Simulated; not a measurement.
**Mg_Ga in Ga2O3 (C2/m), charge −1**

Wanted: the geometry of Mg_Ga at charge −1 in Ga2O3 (C2/m), and the states that it brings. We take a cell of 120 host atoms with 1 Ga taken out and 1 Mg put in.

Program: an electronic-structure code. Level of theory: plane-wave PAW DFT, r2SCAN; relaxation and single points of a defect supercell at fixed charge in a uniform background. Results are calculated unless marked as measured.

## Step 1: Starting point

The cell holds 120 atoms: 47 Ga, 72 O and 1 Mg. Cell: a = 12.253 Å, b = 9.117 Å, c = 11.616 Å, α = 90.0°, β = 103.8°, γ = 90.0°. It derives from Ga2O3 (space group C2/m). Nearest the centre at fractional (0.591, 0.500, 0.397): Mg48 at 0.00 Å, O78 at 1.83 Å, O90 at 1.84 Å, O50 at 1.84 Å, O56 at 1.87 Å, Ga88 at 3.04 Å, Ga8 at 3.04 Å, Ga42 at 3.28 Å. The cell carries charge −1.

Screening for the image-charge correction: ε∞ = (4.07, 4.18, 4.18), ε0 = principal values (10.78, 10.83, 13.86), computed on the host (DFPT, PBEsol, on the r2SCAN cell), and a cell off the functional's own equilibrium shifts the ionic part.

The cell's shortest repeat is 9.1 Å.

## Step 2: Relaxing the atoms, r2SCAN

Random displacements of about 0.05 Å break the site symmetry at the start, so that the relaxation can reach a distorted minimum if there is one. Forces are taken at one point at (¼, ¼, ¼). The cell holds 1 electron more than the neutral one, with a uniform background that keeps it neutral on the whole.

qm1.relax/input.yaml

```yaml
crystal:
  lattice:
    - [12.25319083, 0.0, -0.00523009]
    - [0.0, 9.11688287, 0.0]
    - [-2.76692459, 0.0, 11.28190484]
  atoms:
    - { symbol: Ga, position: [0.34129147, 0.0, 0.34277278] }
    - { symbol: Ga, position: [0.84129147, 0.16666667, 0.34277278] }
[... 2 atom lines left out ...]
    - { symbol: Ga, position: [0.4094761, 0.16666667, 0.10259635] }
[... 2 atom lines left out ...]
    - { symbol: Ga, position: [0.5905239, 0.16666667, 0.39740365] }
[... 1 atom line left out ...]
    - { symbol: O, position: [0.503746, 0.0, 0.37190185] }
[... 2 atom lines left out ...]
    - { symbol: O, position: [0.32666853, 0.16666667, 0.21823812] }
[... 2 atom lines left out ...]
    - { symbol: O, position: [0.67333147, 0.16666667, 0.28176188] }
[... 2 atom lines left out ...]
    - { symbol: O, position: [0.33580996, 0.16666667, 0.44544077] }
[... 18 atom lines left out ...]
    - { symbol: O, position: [0.66419004, 0.16666667, 0.55455923] }
[... 2 atom lines left out ...]
    - { symbol: Ga, position: [0.34129147, 0.33333333, 0.34277278] }
    - { symbol: Ga, position: [0.84129147, 0.5, 0.34277278] }
[... 1 atom line left out ...]
    - { symbol: Ga, position: [0.65870853, 0.33333333, 0.15722722] }
    - { symbol: Ga, position: [0.4094761, 0.5, 0.10259635] }
[... 2 atom lines left out ...]
    - { symbol: Mg, position: [0.5905239, 0.5, 0.39740365] }
[... 1 atom line left out ...]
    - { symbol: O, position: [0.503746, 0.33333333, 0.37190185] }
    - { symbol: O, position: [0.496254, 0.33333333, 0.12809815] }
[... 1 atom line left out ...]
    - { symbol: O, position: [0.32666853, 0.5, 0.21823812] }
    - { symbol: O, position: [0.82666853, 0.33333333, 0.21823812] }
[... 1 atom line left out ...]
    - { symbol: O, position: [0.67333147, 0.5, 0.28176188] }
[... 1 atom line left out ...]
    - { symbol: O, position: [0.66419004, 0.5, 0.05455923] }
    - { symbol: O, position: [0.33580996, 0.5, 0.44544077] }
    - { symbol: O, position: [0.83580996, 0.33333333, 0.44544077] }
[... 3 atom lines left out ...]
    - { symbol: Ga, position: [0.65870853, 0.33333333, 0.65722722] }
    - { symbol: Ga, position: [0.4094761, 0.5, 0.60259635] }
    - { symbol: Ga, position: [0.9094761, 0.33333333, 0.60259635] }
[... 4 atom lines left out ...]
    - { symbol: O, position: [0.496254, 0.33333333, 0.62809815] }
[... 2 atom lines left out ...]
    - { symbol: O, position: [0.82666853, 0.33333333, 0.71823812] }
[... 1 atom line left out ...]
    - { symbol: O, position: [0.67333147, 0.5, 0.78176188] }
[... 1 atom line left out ...]
    - { symbol: O, position: [0.66419004, 0.5, 0.55455923] }
[... 2 atom lines left out ...]
    - { symbol: Ga, position: [0.34129147, 0.66666667, 0.34277278] }
    - { symbol: Ga, position: [0.84129147, 0.83333333, 0.34277278] }
[... 1 atom line left out ...]
    - { symbol: Ga, position: [0.65870853, 0.66666667, 0.15722722] }
    - { symbol: Ga, position: [0.4094761, 0.83333333, 0.10259635] }
[... 2 atom lines left out ...]
    - { symbol: Ga, position: [0.5905239, 0.83333333, 0.39740365] }
[... 1 atom line left out ...]
    - { symbol: O, position: [0.503746, 0.66666667, 0.37190185] }
    - { symbol: O, position: [0.496254, 0.66666667, 0.12809815] }
[... 1 atom line left out ...]
    - { symbol: O, position: [0.32666853, 0.83333333, 0.21823812] }
    - { symbol: O, position: [0.82666853, 0.66666667, 0.21823812] }
[... 1 atom line left out ...]
    - { symbol: O, position: [0.67333147, 0.83333333, 0.28176188] }
[... 2 atom lines left out ...]
    - { symbol: O, position: [0.33580996, 0.83333333, 0.44544077] }
    - { symbol: O, position: [0.83580996, 0.66666667, 0.44544077] }
[... 3 atom lines left out ...]
    - { symbol: Ga, position: [0.65870853, 0.66666667, 0.65722722] }
[... 1 atom line left out ...]
    - { symbol: Ga, position: [0.9094761, 0.66666667, 0.60259635] }
[... 4 atom lines left out ...]
    - { symbol: O, position: [0.496254, 0.66666667, 0.62809815] }
[... 2 atom lines left out ...]
    - { symbol: O, position: [0.82666853, 0.66666667, 0.71823812] }
[... 3 atom lines left out ...]
    - { symbol: O, position: [0.66419004, 0.83333333, 0.55455923] }
[... 1 atom line left out ...]
    - { symbol: O, position: [0.83580996, 0.66666667, 0.94544077] }
  host:
    repeats: [1, 3, 2]
    atoms:
      - { symbol: Ga, position: [0.34129147, 0.0, 0.68554557] }
      - { symbol: Ga, position: [0.84129147, 0.5, 0.68554557] }
      # ... 18 more atoms of the perfect host
total_charge: -1
basis:
  ecutwfc: 500
  xc_grid: 2
hamiltonian:
  xc: r2scan
  pseudopotentials: { kind: paw, paw: { folder: soft_1 } }
kpoints:
  mp_grid: { grid: [1, 1, 1], shift: [0.25, 0.25, 0.25] }
scf:
  occupations: { method: fixed }
  max_iter: 100
output:
  forces: true
  charged_corrections:
    epsilon: [4.07, 4.18, 4.18]
    static_epsilon: [[11.02, 0.0, -0.83], [0.0, 10.83, 0.0], [-0.83, 0.0, 13.62]]
    defect_position: [0.590524, 0.5, 0.397404]
relax:
  f_tol: 0.02
  max_steps: 80
  random_displacement: { amplitude: 0.05, seed: 6407 }
checkpoint:
  write: "../qm1.relax.run"
  compress: false
  write_wavefunctions: true
  write_every: 100000
```

Started as:

```console
> dft run input.yaml --threads 32 --pin off --max-ram 56524MiB --backend cuda --events-out ev --progress --plain --runs-dir out --max-vram 78GiB
```

Numbers of over 12 decimals in the logs are rounded to 6 here.

Log:

```text
[... repeated set-up lines and file paths are left out, and long positions are rounded to six places ...]
Engine: dft, aarch64-unknown-linux-gnu
Pseudopotentials: kind: paw
Pseudopotential: Ga, paw, valence charge 13, recommended cutoff 500 eV (meta_gga), soft_1/Ga.paw
Pseudopotential: O, paw, valence charge 6, recommended cutoff 500 eV (meta_gga), soft_1/O.paw
Pseudopotential: Mg, paw, valence charge 10, recommended cutoff 500 eV (meta_gga), soft_1/Mg.paw
Functional definition: r2SCAN
  parameter k0 = 0.174
  parameter k1 = 0.065
  parameter a1 = 4.9479
  exchange = r2scan_x(k0 = k0, k1 = k1, a1 = a1)
  correlation = r2scan_c
[...]
Crystal: 120 atoms, lattice volume = 1260.180 Å³
Basis set: ecut = 500 eV, 32007 PW (Γ), exchange–correlation on 180×144×180 points (8 copies of the dense FFT grid, shifted against one another)
Bands: 647, of which v1, the nominal top of the filled ones, is band 527 counted from 1 (526 counted from 0)
Symmetry: 1 space group operations
k-points: 1
Non-local potential: Ga, projectors of the file, l = 0: 2, l = 1: 2, l = 2: 3, l = 3: 1
Non-local potential: O, projectors of the file, l = 0: 2, l = 1: 2, l = 2: 1
Non-local potential: Mg, projectors of the file, l = 0: 3, l = 1: 2, l = 2: 1
PAW form: soft (Blöchl's): semilocal exchange-correlation on the pseudo side does not see the compensation charge
PAW frozen core: Ga, regenerated for the run's functional (the file was generated under x = pbe(κ = 0.804, μ = 0.219515), c = pbe(β = 0.066725))
PAW frozen core: O, regenerated for the run's functional (the file was generated under x = pbe(κ = 0.804, μ = 0.219515), c = pbe(β = 0.066725))
PAW frozen core: Mg, regenerated for the run's functional (the file was generated under x = pbe(κ = 0.804, μ = 0.219515), c = pbe(β = 0.066725))
PAW one-centre angular grid: Ga, 590 points (default); XC on 160 Gauss nodes
PAW one-centre angular grid: O, 302 points (default); XC on 160 Gauss nodes
PAW one-centre angular grid: Mg, 302 points (default); XC on 224 Gauss nodes
Initial density: superposition of atomic densities (chi_scale 0.1, normalization cell, long waves kept (reshape's long-wave potential 0.08 eV rms))
Initial wavefunctions: pseudopotential atomic-orbital guess
[...]
Functional: x = r2scan, c = r2scan; τ floored in thin density (d = 2e-4 eV/Å³)
SCF iter   1: F=—  HF=-221081.455666 eV  |F-HF|=—  |Δ(HF+E_count)|=         —  Δρ=1.28e-1  dr2=1.02e2  dr2_τ=7.97e0  ethr=3.10e-3  ⟨swp⟩=4.0  Hψ=1729  notcnv=0  defer=116
preconditioner: auto → Resta (q_TF=auto, 2.648 Å⁻¹)  ε∞=3.9  [insulator: Δε(μ)=4.101 eV  Ē_g=19.863 eV  n_scr=386 (ndim 8)  ℏωp=33.8 eV  f_vac=0.000  ε∞_Penn≈3.9]
SCF iter   2: F=—  HF=-221062.472354 eV  |F-HF|=—  |Δ(HF+E_count)|=    1.90e1  Δρ=5.97e-2  dr2=2.15e1  dr2_τ=8.24e-1  ethr=3.10e-3  ⟨swp⟩=2.0  Hψ=1233  notcnv=0  defer=116
[...]
SCF iter   9: F=-221058.867242 eV  HF=-221058.867241 eV  |F-HF|=4.14e-7  |Δ(HF+E_count)|=   6.11e-6  Δρ=1.47e-5  dr2=2.32e-6  dr2_τ=9.67e-8  ethr=9.49e-10  ⟨swp⟩=4.0  Hψ=2016  notcnv=0
SCF 1 converged in 9 iterations: F = -221058.867242 eV  dr2 = 2.32e-6
  greatest PAW one-centre occupation: 1.000 electrons in one spin orbital (limit 2), on the Mg atom at site 47 (counted from 0), in its partial waves of l = 0
relax step   1: F+E_penalty+E_count = -221058.86724171 eV  Δ(F+E_penalty+E_count) = +0.000e0 eV  max|allowed force component| = 2.390e0 eV/Å  Δτ_max = 0.0000 Å  (9 SCF iters, dr2 threshold 1.00e-5 eV, accepted)
[... the SCF cycles and remarks between the steps are left out from here to the last step ...]
relax step   2: F+E_penalty+E_count = -221060.95246136 eV  Δ(F+E_penalty+E_count) = -2.085e0 eV  max|allowed force component| = 1.472e0 eV/Å  Δτ_max = 0.0781 Å  (6 SCF iters, dr2 threshold 1.00e-4 eV, accepted)
relax step   3: F+E_penalty+E_count = -221061.89361986 eV  Δ(F+E_penalty+E_count) = -9.412e-1 eV  max|allowed force component| = 1.253e-1 eV/Å  Δτ_max = 0.0638 Å  (6 SCF iters, dr2 threshold 1.00e-4 eV, accepted)
relax step   4: F+E_penalty+E_count = -221061.89982707 eV  Δ(F+E_penalty+E_count) = -6.207e-3 eV  max|allowed force component| = 4.791e-2 eV/Å  Δτ_max = 0.0208 Å  (6 SCF iters, dr2 threshold 9.81e-7 eV, accepted)
[...]
SCF 5 converged in 7 iterations: F = -221061.900512 eV  dr2 = 2.41e-8
relax step   5: F+E_penalty+E_count = -221061.90051194 eV  Δ(F+E_penalty+E_count) = -6.849e-4 eV  max|allowed force component| = 8.084e-3 eV/Å  Δτ_max = 0.0039 Å  (7 SCF iters, accepted)
[...]
SCF 6 converged in 2 iterations: F = -221061.900512 eV  dr2 = 6.88e-9
[...]
SCF converged after 2 iterations
[...]
- { symbol: Ga, position: [0.158357, 0.499880, 0.656992] }
    - { symbol: Ga, position: [0.658712, 0.335290, 0.655418] }
    - { symbol: Ga, position: [0.409481, 0.499898, 0.601505] }
    - { symbol: Ga, position: [0.908328, 0.333542, 0.602273] }
    - { symbol: Ga, position: [0.089870, 0.333198, 0.897212] }
    - { symbol: Ga, position: [0.589499, 0.499863, 0.896887] }
    - { symbol: O, position: [0.003379, 0.499854, 0.871778] }
    - { symbol: O, position: [0.502924, 0.332776, 0.871470] }
    - { symbol: O, position: [0.495357, 0.332732, 0.628877] }
    - { symbol: O, position: [0.995749, 0.499895, 0.628244] }
    - { symbol: O, position: [0.326203, 0.499877, 0.717890] }
    - { symbol: O, position: [0.827920, 0.331683, 0.719701] }
    - { symbol: O, position: [0.172947, 0.333269, 0.781784] }
    - { symbol: O, position: [0.674232, 0.499892, 0.784816] }
    - { symbol: O, position: [0.163283, 0.333265, 0.554594] }
    - { symbol: O, position: [0.667492, 0.499884, 0.560580] }
    - { symbol: O, position: [0.335570, 0.499912, 0.945516] }
    - { symbol: O, position: [0.837075, 0.332574, 0.945808] }
    - { symbol: Ga, position: [0.342914, 0.667336, 0.343837] }
    - { symbol: Ga, position: [0.841200, 0.833128, 0.342271] }
    - { symbol: Ga, position: [0.159268, 0.833413, 0.157034] }
    - { symbol: Ga, position: [0.659894, 0.664103, 0.157843] }
    - { symbol: Ga, position: [0.409746, 0.832939, 0.103104] }
    - { symbol: Ga, position: [0.910838, 0.667009, 0.102498] }
    - { symbol: Ga, position: [0.090746, 0.666355, 0.396903] }
    - { symbol: Ga, position: [0.588020, 0.831766, 0.396711] }
    - { symbol: O, position: [0.004301, 0.833276, 0.372003] }
    - { symbol: O, position: [0.499567, 0.671377, 0.370346] }
    - { symbol: O, position: [0.496388, 0.666487, 0.126011] }
    - { symbol: O, position: [0.997142, 0.833978, 0.127482] }
    - { symbol: O, position: [0.325324, 0.834814, 0.216975] }
    - { symbol: O, position: [0.829116, 0.669623, 0.217856] }
    - { symbol: O, position: [0.173541, 0.666762, 0.281418] }
    - { symbol: O, position: [0.673563, 0.833858, 0.282134] }
    - { symbol: O, position: [0.163888, 0.666586, 0.053997] }
    - { symbol: O, position: [0.664073, 0.832927, 0.054881] }
    - { symbol: O, position: [0.331541, 0.834682, 0.445955] }
    - { symbol: O, position: [0.836240, 0.666605, 0.444954] }
    - { symbol: Ga, position: [0.341049, 0.666527, 0.842832] }
    - { symbol: Ga, position: [0.840813, 0.833064, 0.842018] }
    - { symbol: Ga, position: [0.158172, 0.833118, 0.657166] }
    - { symbol: Ga, position: [0.658696, 0.664478, 0.655415] }
    - { symbol: Ga, position: [0.408600, 0.833258, 0.601862] }
    - { symbol: Ga, position: [0.908336, 0.666252, 0.602282] }
    - { symbol: Ga, position: [0.089871, 0.666524, 0.897217] }
    - { symbol: Ga, position: [0.590719, 0.832939, 0.897656] }
    - { symbol: O, position: [0.003732, 0.833490, 0.871711] }
    - { symbol: O, position: [0.502941, 0.666961, 0.871537] }
    - { symbol: O, position: [0.495349, 0.667073, 0.628921] }
    - { symbol: O, position: [0.995797, 0.832898, 0.628194] }
    - { symbol: O, position: [0.325982, 0.833452, 0.718192] }
    - { symbol: O, position: [0.827930, 0.668035, 0.719714] }
    - { symbol: O, position: [0.172931, 0.666519, 0.781775] }
    - { symbol: O, position: [0.673123, 0.833259, 0.781760] }
    - { symbol: O, position: [0.163246, 0.666499, 0.554599] }
    - { symbol: O, position: [0.664159, 0.833619, 0.554311] }
    - { symbol: O, position: [0.335619, 0.833404, 0.945541] }
    - { symbol: O, position: [0.837077, 0.667212, 0.945816] }
```

It took 9.5 s on 1 × NVIDIA GB200 with 32 threads of Arm Neoverse V2, shared host; peak memory 2.6 GiB.

Step by step:

```tsv
step	energy less that of the first step (eV)	largest force component (eV/Å)
1	0.0000	2.3900
2	-2.0852	1.4721
3	-3.0264	0.1253
4	-3.0326	0.0479
5	-3.0333	0.0081
```

The atoms that moved most (Å, from the sites as typed, ahead of the random displacement, the mean shift of all atoms taken out):

```tsv
atom	dx	dy	dz	length
O56	0.068	0.000	-0.078	0.104
O78	0.025	0.000	0.070	0.074
O50	-0.045	-0.044	-0.017	0.065
O90	-0.046	0.044	-0.015	0.065
O99	-0.053	0.013	0.008	0.055
O19	-0.052	-0.013	0.008	0.054
O54	0.032	-0.028	-0.002	0.043
O58	0.031	0.000	-0.030	0.043
```

The largest force component ends at 0.0081 eV/Å, within the tolerance of 0.02 eV/Å. The energy fell by 3.03 eV, counted from the randomly displaced start.

Neighbours of Mg48 at the end:

```tsv
atom	distance (Å)
O50	1.911
O90	1.911
O78	1.912
O56	1.948
Ga88	3.026
Ga8	3.026
Ga42	3.252
O60	3.284
O100	3.284
Ga104	3.287
Ga64	3.287
Ga41	3.335
Ga81	3.335
```

## Step 3: Levels and charges at this geometry

The relaxed structure is kept and the sampling changed to a 2×2×2 shifted mesh. This run also reports how far each state near the gap is spread.

The sampling is now a 2×2×2 shifted mesh.

qm1.point/input.yaml

```yaml
crystal:
  checkpoint: "../qm1.relax.run"
  host: checkpoint
total_charge: -1
basis:
  ecutwfc: 500
  xc_grid: 2
hamiltonian:
  xc: r2scan
  pseudopotentials: { kind: paw, paw: { folder: soft_1 } }
kpoints:
  mp_grid: { grid: [2, 2, 2], shift: [0.5, 0.5, 0.5] }
scf:
  occupations: { method: fermi_dirac, width: 0.01 }
  max_iter: 100
output:
  forces: true
  eigenvalues: true
  charged_corrections:
    epsilon: [4.07, 4.18, 4.18]
    static_epsilon: [[11.02, 0.0, -0.83], [0.0, 10.83, 0.0], [-0.83, 0.0, 13.62]]
    defect_position: [0.590524, 0.5, 0.397404]
  eigenstates: { localisation: true }
  populations: true
  band_densities: [{ bands: [v1, v1] }, { bands: [c1, c1] }]
  write_density: true
  write_potential: true
  volumetric_format: npy
  elf: true
checkpoint:
  read: "../qm1.relax.run"
  write: "../qm1.point.run"
  compress: false
  write_wavefunctions: false
  write_every: 100000
```

Log:

```text
crystal.checkpoint: the structure is that of <dir>, a `relax` run, at its step 5: its result, under r2scan at a charge of -1 e; 120 atoms read, 0 with a starting moment; crystal.structure_sha256 for t [...]
[...]
Crystal: 120 atoms, lattice volume = 1260.180 Å³
Basis set: ecut = 500 eV, 32007 PW (Γ), exchange–correlation on 180×144×180 points (8 copies of the dense FFT grid, shifted against one another)
Bands: 647, of which v1, the nominal top of the filled ones, is band 527 counted from 1 (526 counted from 0)
[...]
SCF iter   2: F=—  HF=-221061.888925 eV  |F-HF|=—  |Δ(HF+E_count)|=   2.89e-4  Δρ=3.76e-5  dr2=4.49e-6  dr2_τ=3.13e-7  ethr=1.58e-9  ⟨swp⟩=1.0  Hψ=2588  notcnv=0
[...]
SCF iter   4: F=-221061.888925 eV  HF=-221061.888925 eV  |F-HF|=3.78e-9  |Δ(HF+E_count)|=   1.83e-7  Δρ=1.11e-6  dr2=9.74e-9  dr2_τ=6.87e-10  ethr=9.49e-12  ⟨swp⟩=11.5  Hψ=22846  notcnv=0
SCF 1 converged in 4 iterations: F = -221061.888925 eV  dr2 = 9.74e-9
[...]
SCF converged after 4 iterations
[...]
--- Löwdin populations: 120 sites ---
[...]
spilling = 0.002767 (of n_electrons = 1054.000000)
--- Band densities, each state counted as filled ---
[...]
```

The job ended after 8.1 s (1 × NVIDIA GB200 with 32 threads; peak memory 4 GiB; 80 s of CPU time).

Under r2SCAN at a 2×2×2 shifted mesh the largest force component on this structure is 0.01 eV/Å.

States next to the filling edge at the first k-point, on the run's own zero (eigenstates.tsv). The participation number counts the atoms that a state is spread over, of 120; bands count from 0.

```tsv
spin	band	energy (eV)	occupation	participation	largest share on	share
both	521	7.449	2.00	10.8	O10	0.19
both	522	7.466	2.00	42.7	O29	0.05
both	523	7.502	2.00	45.8	O78	0.06
both	524	7.636	2.00	8.4	O78	0.31
both	525	7.700	2.00	7.1	O50	0.25
both	526	7.754	2.00	9.3	O90	0.21
both	527	11.555	0.00	116.2	Ga67	0.01
both	528	12.363	0.00	111.5	Ga108	0.02
both	529	12.539	0.00	112.9	Ga26	0.01
both	530	13.186	0.00	109.1	Ga106	0.02
both	531	13.527	0.00	104.9	Ga66	0.02
```

Under r2SCAN at the first k-point of a 2×2×2 shifted mesh, the highest filled state is spread over 9 of 120 atoms, and the lowest empty one, 3.80 eV above it, is spread over 116 of 120 atoms.

From the caveats of place-levels on the r2SCAN run of this state at a 2×2×2 shifted mesh, each cut to its opening words:

- charge −1: it parts from the run at its places by a charge that spreads by about 2.4 Å along one vector (1.6 Å or more is wide), by its potential at epsilon [4.07, 4.18, [...]

## Step 4: Outcome

```yaml
charge: −1
total_moment: none, the run has no spin polarisation
energy_gained_in_the_first_finished_relaxation_of_this_state_as_set_up: 3.03 eV, from the randomly displaced start
largest_displacement_from_the_ideal_sites: 0.10 Å
neighbours_of_mg48: O 1.91, O 1.91, O 1.91, O 1.95, Ga 3.03, Ga 3.03 Å
move_of_mg48_off_its_site: 0.02 Å
highest_filled_state_at_the_first_k_point: spread over 9 of 120 atoms
lowest_empty_state_at_the_first_k_point: 3.80 eV above it, spread over 116 of 120 atoms
```

In words: At charge −1 the cell relaxes by 3.03 eV from its start (a figure that depends in part on that start) in its first finished relaxation; after the last one (r2SCAN) atoms stand up to 0.10 Å from the ideal sites; at the first k-point the highest filled state is spread over 9 of 120 atoms and the lowest empty one lies 3.80 eV above it. place-levels (r2SCAN) holds charge −1 at 0 μB, and puts (0/−1) at 0.28 eV above the valence top, with a gap of 3.04 eV. The energy fell by 3.033 eV from the randomly displaced start; against the sites as typed, O56 ends farthest off, by 0.10 Å, once the mean shift is taken out. Against a neutral run at the same places, place-levels reads the difference in charge as wide (2.40 Å where it is widest against the cell, wide from 1.58 Å); the carrier so read can be that of either run. What this leaves open: r2SCAN makes the gap too small and tends to spread out bound carriers.

[Logs are printed without paths, hosts, clocks, repeated set-up lines and the standing remarks that a program may print on its own settings, such as how far it seeks lower states.]

[Hosts, paths, dates, database ids (printed as entryN), source tags and the programs' standing remarks are cut or masked in the printed files.]

[A defect's name tells the site on which it was built; relaxed atoms can leave that site.]

[For some hosts the program warned that the k-mesh of the response run may be too coarse for force constants and the static dielectric constant; such warnings are not shown here.]
